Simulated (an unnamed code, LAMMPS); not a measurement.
## An extra electron or hole in 48Ga2O3-52ZnO (mol %) with crystalline order left by the classical run (93 atoms)

Does an extra electron or hole in 48Ga2O3-52ZnO (mol %) with crystalline order left by the classical run (93 atoms) stay spread out, or do the atoms trap it?

Calculated with the unnamed code; Kohn-Sham DFT, LDA, PAW (set soft_1), plane waves.

## (1) Set-up

The cell holds 93 atoms: 26 Ga, 14 Zn and 53 O. Cell: a = 10.050 Å, b = 10.050 Å, c = 10.050 Å, α = 90.0°, β = 90.0°, γ = 90.0°. 93 atoms (26 Fe, 14 Zn, 53 O) placed at random at 4.69 g/cm³, melted at 5000 K for 10 ps at fixed volume with the Morse and Coulomb pair potential with partial charges (Pedone, Malavasi, Menziani, Cormack and Segre, J. Phys. Chem. B 110, 11780 (2006)). Quenched from 5000 K to 300 K at 20 K/ps and fixed volume, held 10 ps at zero pressure, then minimised at fixed cell. Then Fe was replaced by Ga and the cell scaled by 1.005 (the potential has no terms for the new elements, so the cell is a start for a DFT relaxation).

What the set-up can't give: The quench rate of 20 K/ps far exceeds what a furnace or splat quench reaches, so expect more defects and frozen-in strain than in a real sample. The network of bonds at the start is that of the classical potential that made the cell, and needn't be the one that DFT or experiment would give. The Brillouin zone is sampled at Γ only, in a cell whose shortest periodic width is 10 Å.

## (2) Single point at the start

The forces at the start show how far the geometry lies from a minimum of this functional.

Contents of input.yaml:

```yaml
crystal:
  lattice:
    - [10.05029, 0.0, 0.0]
    - [0.0, 10.05029, 0.0]
    - [0.0, 0.0, 10.05029]
  atoms:
    - { symbol: Ga, position: [0.54815, 0.49623, 0.48993] }
    - { symbol: Ga, position: [0.47513, 0.21185, 0.13609] }
    - { symbol: Ga, position: [0.33124, 0.23315, 0.39329] }
    - { symbol: Ga, position: [0.19208, 0.74996, 0.21751] }
    - { symbol: Ga, position: [0.10664, 0.04591, 0.1416] }
    - { symbol: Ga, position: [0.79224, 0.12964, 0.04634] }
    - { symbol: Ga, position: [0.73807, 0.36966, 0.25728] }
    - { symbol: Ga, position: [0.94214, 0.77402, 0.41827] }
    - { symbol: Ga, position: [0.96403, 0.55388, 0.2388] }
    - { symbol: Ga, position: [0.12946, 0.65549, 0.96101] }
    - { symbol: Ga, position: [0.61425, 0.01169, 0.74255] }
    - { symbol: Ga, position: [0.15762, 0.98223, 0.42321] }
    - { symbol: Ga, position: [0.89031, 0.9937, 0.60516] }
    - { symbol: Ga, position: [0.83529, 0.06338, 0.31883] }
    - { symbol: Ga, position: [0.36136, 0.86119, 0.95864] }
    - { symbol: Ga, position: [0.21058, 0.54416, 0.48966] }
    - { symbol: Ga, position: [0.31851, 0.16012, 0.89368] }
    - { symbol: Ga, position: [0.41918, 0.78364, 0.46028] }
    - { symbol: Ga, position: [0.82881, 0.74429, 0.82244] }
    - { symbol: Ga, position: [0.67804, 0.80482, 0.52552] }
    - { symbol: Ga, position: [0.07271, 0.97394, 0.87952] }
    - { symbol: Ga, position: [0.14435, 0.43628, 0.74029] }
    - { symbol: Ga, position: [0.87785, 0.51826, 0.6164] }
    - { symbol: Ga, position: [0.05131, 0.28377, 0.33763] }
    - { symbol: Ga, position: [0.01856, 0.32597, 0.03586] }
    - { symbol: Ga, position: [0.88466, 0.83367, 0.12484] }
    - { symbol: Zn, position: [0.10696, 0.19398, 0.61934] }
    - { symbol: Zn, position: [0.2639, 0.41582, 0.08221] }
    - { symbol: Zn, position: [0.46782, 0.9321, 0.23554] }
    - { symbol: Zn, position: [0.41477, 0.68333, 0.72794] }
    - { symbol: Zn, position: [0.82439, 0.28364, 0.52062] }
    - { symbol: Zn, position: [0.57919, 0.13914, 0.47875] }
    - { symbol: Zn, position: [0.13678, 0.76455, 0.68691] }
    - { symbol: Zn, position: [0.6468, 0.69878, 0.20898] }
    - { symbol: Zn, position: [0.42461, 0.53728, 0.22778] }
    - { symbol: Zn, position: [0.85843, 0.21278, 0.7633] }
    - { symbol: Zn, position: [0.76993, 0.44395, 0.94526] }
    - { symbol: Zn, position: [0.40657, 0.31674, 0.69003] }
    - { symbol: Zn, position: [0.62019, 0.89945, 0.99893] }
    - { symbol: Zn, position: [0.36085, 0.98716, 0.66384] }
    - { symbol: O, position: [0.25128, 0.98454, 0.82989] }
    - { symbol: O, position: [0.32817, 0.50131, 0.66421] }
    - { symbol: O, position: [0.90742, 0.41838, 0.38049] }
    - { symbol: O, position: [0.27406, 0.60834, 0.12192] }
    - { symbol: O, position: [0.10632, 0.46811, 0.92494] }
    - { symbol: O, position: [0.61036, 0.51059, 0.29425] }
    - { symbol: O, position: [0.74334, 0.98061, 0.17146] }
    - { symbol: O, position: [0.22342, 0.26904, 0.75496] }
    - { symbol: O, position: [0.09575, 0.40436, 0.19117] }
    - { symbol: O, position: [0.09208, 0.65261, 0.36307] }
    - { symbol: O, position: [0.80759, 0.92895, 0.44489] }
    - { symbol: O, position: [0.14641, 0.17491, 0.00765] }
    - { symbol: O, position: [0.93413, 0.18776, 0.19402] }
    - { symbol: O, position: [0.74388, 0.13337, 0.62986] }
    - { symbol: O, position: [0.37346, 0.34889, 0.23757] }
    - { symbol: O, position: [0.8322, 0.55946, 0.8047] }
    - { symbol: O, position: [0.95498, 0.98741, 0.02386] }
    - { symbol: O, position: [0.70221, 0.05175, 0.90446] }
    - { symbol: O, position: [0.87193, 0.27375, 0.93744] }
    - { symbol: O, position: [0.9932, 0.0718, 0.74148] }
    - { symbol: O, position: [0.50992, 0.85879, 0.82938] }
    - { symbol: O, position: [0.07806, 0.58276, 0.63298] }
    - { symbol: O, position: [0.9667, 0.34218, 0.65888] }
    - { symbol: O, position: [0.28968, 0.8675, 0.33174] }
    - { symbol: O, position: [0.39384, 0.3144, 0.97877] }
    - { symbol: O, position: [0.8351, 0.68228, 0.54047] }
    - { symbol: O, position: [0.46802, 0.10971, 0.31179] }
    - { symbol: O, position: [0.76262, 0.76385, 0.99672] }
    - { symbol: O, position: [0.83514, 0.70802, 0.27114] }
    - { symbol: O, position: [0.76816, 0.87414, 0.70356] }
    - { symbol: O, position: [0.36691, 0.59949, 0.40243] }
    - { symbol: O, position: [0.46932, 0.31311, 0.505] }
    - { symbol: O, position: [0.0183, 0.91791, 0.27852] }
    - { symbol: O, position: [0.7278, 0.21237, 0.36788] }
    - { symbol: O, position: [0.55121, 0.67026, 0.58512] }
    - { symbol: O, position: [0.53553, 0.95601, 0.56376] }
    - { symbol: O, position: [0.49099, 0.78997, 0.1008] }
    - { symbol: O, position: [0.18295, 0.13628, 0.2871] }
    [... 9 atom lines left out ...]
    - { symbol: O, position: [0.02455, 0.69307, 0.10726] }
    - { symbol: O, position: [0.30326, 0.80158, 0.60021] }
    - { symbol: O, position: [0.17898, 0.3562, 0.4641] }
    - { symbol: O, position: [0.01595, 0.78864, 0.8405] }
    - { symbol: O, position: [0.84596, 0.46249, 0.1211] }
    - { symbol: O, position: [0.25804, 0.09353, 0.53366] }
kpoints:
  mp_grid: { grid: [1, 1, 1] }
hamiltonian:
  xc: lda
  pseudopotentials: { kind: paw, paw: { folder: soft_1 }, xc_functional: pbe }
scf:
  occupations: { method: fixed }
output:
  forces: true
```

The run is started by

```console
$ dft run input.yaml --threads 4 --pin off --max-ram 8192MiB --backend cpu --events-out ev --progress --plain --runs-dir out
```

Numbers of over 12 decimals in the logs are rounded to 6 here.

Output:

```text
[...]
Pseudopotentials: kind: paw
Pseudopotential: Ga, paw, valence charge 13, recommended cutoff 420 eV (normal), soft_1/Ga.paw
Pseudopotential: Zn, paw, valence charge 12, recommended cutoff 420 eV (normal), soft_1/Zn.paw
Pseudopotential: O, paw, valence charge 6, recommended cutoff 420 eV (normal), soft_1/O.paw
[... 3 lines on functional and potentials left out ...]
Crystal: 93 atoms, lattice volume = 1015.163 Å³
Basis set: ecut = 420 eV, 19933 PW (Γ)
Bands: 505, of which v1, the nominal top of the filled ones, is band 412 counted from 1 (411 counted from 0)
Symmetry: 1 space group operations
Space group: P1 (ITA 1), of the structure as read, at distance tolerance 1.0e-4 Å
k-points: 1
[... 10 lines on functional and potentials left out ...]
Initial density: superposition of atomic densities (chi_scale 0.1, normalization cell, long waves kept (reshape's long-wave potential 0.52 eV rms))
Initial wavefunctions: pseudopotential atomic-orbital guess
[...]
SCF iter   1: F=—  HF=-171298.509808 eV  |F-HF|=—  |Δ(HF+E_count)|=         —  Δρ=1.12e-1  dr2=6.29e1  ethr=3.10e-3  ⟨swp⟩=5.0  Hψ=1482  notcnv=0  defer=90
preconditioner: auto → Resta (q_TF=auto, 2.635 Å⁻¹)  ε∞=4.9  [insulator: Δε(μ)=1.496 eV  Ē_g=16.971 eV  n_scr=304 (ndim 8)  ℏωp=33.5 eV  f_vac=0.039  ε∞_Penn≈4.9]
[...]
SCF iter  14: F=—  HF=-171276.291044 eV  |F-HF|=—  |Δ(HF+E_count)|=   3.00e-7  Δρ=5.53e-6  dr2=2.29e-7  ethr=1.21e-11  ⟨swp⟩=4.0  Hψ=1694  notcnv=0
SCF iter  15: F=-171276.291044 eV  HF=-171276.291044 eV  |F-HF|=3.75e-9  |Δ(HF+E_count)|=   4.37e-8  Δρ=1.37e-6  dr2=1.93e-8  ethr=1.21e-11  ⟨swp⟩=2.0  Hψ=1677  notcnv=0
SCF 1 converged in 15 iterations: F = -171276.291044 eV  dr2 = 1.93e-8
[...]
SCF converged after 15 iterations
Free energy (F): -171276.291044 eV
Harris-Foulkes:  -171276.291044 eV  (|F-HF|=3.75e-9)
Internal energy: -171276.291044 eV  (E = F + TS)
E sigma→0 (E₀):  -171276.291044 eV
Fermi energy:    7.905344 eV
--- Per-component energies (eV) ---
[...]
Σ components = -171276.291044   (vs F -171276.291044, Δ=0.00e0)
--- Forces (eV/Å), atoms counted from 1 ---
  atom   1  Ga     0.89723735    -0.14165435     0.15412973
  atom   2  Ga    -0.30315865     0.16879055    -0.55692019
  atom   3  Ga    -0.13843359     0.14311554    -0.73357772
  atom   4  Ga    -0.25763176     0.24056575    -0.33717906
[...]
atom  93  O      0.01812932     0.15877139    -0.55010085
  max |Σ_I F_I| component: 5.51e-5 eV/Å
```

Run time: 25 s. Hardware: 4 threads of Arm Neoverse V2, shared host; peak memory 1.6 GiB; 82 s of CPU time.

The r.m.s. force at the start is 0.39 eV/Å.

## (3) Relaxation

The atoms are relaxed in the fixed cell, aiming at the force tolerance of the input.

Contents of input.yaml:

```yaml
crystal:
  lattice:
    - [10.05029, 0.0, 0.0]
    - [0.0, 10.05029, 0.0]
    - [0.0, 0.0, 10.05029]
  atoms:
    [... the 93 atom lines of step 2 ...]
kpoints:
  mp_grid: { grid: [1, 1, 1] }
hamiltonian:
  xc: lda
  pseudopotentials: { kind: paw, paw: { folder: soft_1 }, xc_functional: pbe }
scf:
  occupations: { method: fixed }
output:
  forces: true
relax:
  f_tol: 0.05
  max_steps: 120
```

Output:

```text
[...]
Crystal: 93 atoms, lattice volume = 1015.163 Å³
Basis set: ecut = 420 eV, 19933 PW (Γ)
Bands: 505, of which v1, the nominal top of the filled ones, is band 412 counted from 1 (411 counted from 0)
Symmetry: 1 space group operations
[...]
k-points: 1
[...]
SCF iter   1: F=—  HF=-171298.509808 eV  |F-HF|=—  |Δ(HF+E_count)|=         —  Δρ=1.12e-1  dr2=6.29e1  ethr=3.10e-3  ⟨swp⟩=5.0  Hψ=1482  notcnv=0  defer=90
[...]
SCF iter  10: F=—  HF=-171276.291004 eV  |F-HF|=—  |Δ(HF+E_count)|=   1.27e-5  Δρ=6.47e-5  dr2=6.48e-5  ethr=2.95e-8  ⟨swp⟩=2.0  Hψ=786  notcnv=0  defer=91
SCF iter  11: F=-171276.291038 eV  HF=-171276.291042 eV  |F-HF|=4.68e-6  |Δ(HF+E_count)|=   3.81e-5  Δρ=3.76e-5  dr2=1.25e-5  ethr=7.58e-9  ⟨swp⟩=4.0  Hψ=1504  notcnv=0
SCF 1 converged in 11 iterations: F = -171276.291038 eV  dr2 = 1.25e-5
[...]
relax step   1: F+E_penalty+E_count = -171276.29103767 eV  Δ(F+E_penalty+E_count) = +0.000e0 eV  max|allowed force component| = 1.258e0 eV/Å  Δτ_max = 0.0000 Å  (11 SCF iters, dr2 threshold 6.25e-5 eV, accepted)
[...]
relax step   2: F+E_penalty+E_count = -171277.96224136 eV  Δ(F+E_penalty+E_count) = -1.671e0 eV  max|allowed force component| = 9.278e-1 eV/Å  Δτ_max = 0.1203 Å  (7 SCF iters, dr2 threshold 9.89e-5 eV, accepted)
[...]
relax step   3: F+E_penalty+E_count = -171279.29076978 eV  Δ(F+E_penalty+E_count) = -1.329e0 eV  max|allowed force component| = 5.574e-1 eV/Å  Δτ_max = 0.1906 Å  (7 SCF iters, dr2 threshold 5.38e-5 eV, accepted)
relax step   4: F+E_penalty+E_count = -171280.30402248 eV  Δ(F+E_penalty+E_count) = -1.013e0 eV  max|allowed force component| = 3.387e-1 eV/Å  Δτ_max = 0.2000 Å  (7 SCF iters, dr2 threshold 1.00e-4 eV, accepted)
relax step   5: F+E_penalty+E_count = -171280.68500628 eV  Δ(F+E_penalty+E_count) = -3.810e-1 eV  max|allowed force component| = 1.789e-1 eV/Å  Δτ_max = 0.2000 Å  (8 SCF iters, dr2 threshold 4.14e-5 eV, accepted)
relax step   6: F+E_penalty+E_count = -171280.77572411 eV  Δ(F+E_penalty+E_count) = -9.072e-2 eV  max|allowed force component| = 1.700e-1 eV/Å  Δτ_max = 0.2000 Å  (8 SCF iters, dr2 threshold 8.92e-6 eV, accepted)
relax step   7: F+E_penalty+E_count = -171280.78046318 eV  Δ(F+E_penalty+E_count) = -4.739e-3 eV  max|allowed force component| = 2.052e-1 eV/Å  Δτ_max = 0.0754 Å  (7 SCF iters, dr2 threshold 8.06e-6 eV, accepted)
relax step   8: F+E_penalty+E_count = -171280.81659935 eV  Δ(F+E_penalty+E_count) = -3.614e-2 eV  max|allowed force component| = 7.316e-2 eV/Å  Δτ_max = 0.1562 Å  (7 SCF iters, dr2 threshold 3.80e-5 eV, accepted)
[...]
relax step   9: F+E_penalty+E_count = -171280.82232346 eV  Δ(F+E_penalty+E_count) = -5.724e-3 eV  max|allowed force component| = 3.346e-2 eV/Å  Δτ_max = 0.0389 Å  (9 SCF iters, accepted)
SCF converged after 9 iterations
Free energy (F): -171280.822323 eV
[...]
Internal energy: -171280.822323 eV  (E = F + TS)
E sigma→0 (E₀):  -171280.822323 eV
Fermi energy:    7.937021 eV
[...]
Σ components = -171280.822323   (vs F -171280.822323, Δ=0.00e0)
--- Forces (eV/Å), atoms counted from 1 ---
  atom   1  Ga    -0.00661559     0.00328944    -0.01581576
  atom   2  Ga     0.00628483    -0.00643237     0.01853640
  atom   3  Ga    -0.01895494    -0.00736722     0.00345464
  atom   4  Ga     0.00616096    -0.00456359     0.00566155
[...]
atom  93  O      0.01139055    -0.00558980     0.01390453
  max |Σ_I F_I| component: 7.72e-5 eV/Å
--- Relaxed structure (9 steps of the walk, 9 accepted, 0 SCFs on fresh bases) ---
  F+E_penalty+E_count = -171280.82232346 eV   max|allowed force component| = 3.346e-2 eV/Å
  atoms:
    - { symbol: Ga, position: [0.563982, 0.482594, 0.508110] }
    - { symbol: Ga, position: [0.463775, 0.218514, 0.126560] }
    - { symbol: Ga, position: [0.325415, 0.226427, 0.385657] }
    - { symbol: Ga, position: [0.198159, 0.738421, 0.215201] }
[...]
- { symbol: O, position: [0.255424, 0.090116, 0.519043] }
```

The job ended after 1.9 min (4 threads; peak memory 1.6 GiB).

The relaxation converged after 9 steps, 4.53 eV below its start, with a largest force component of 0.033 eV/Å.

(Continued in part 2 of 4.)

[Logs are printed without paths, hosts, clocks, repeated set-up lines and the standing remarks that a program may print on its own settings, such as how far it seeks lower states.]

[Hosts, paths, dates, database ids (printed as entryN), source tags and the programs' standing remarks are cut or masked in the printed files.]
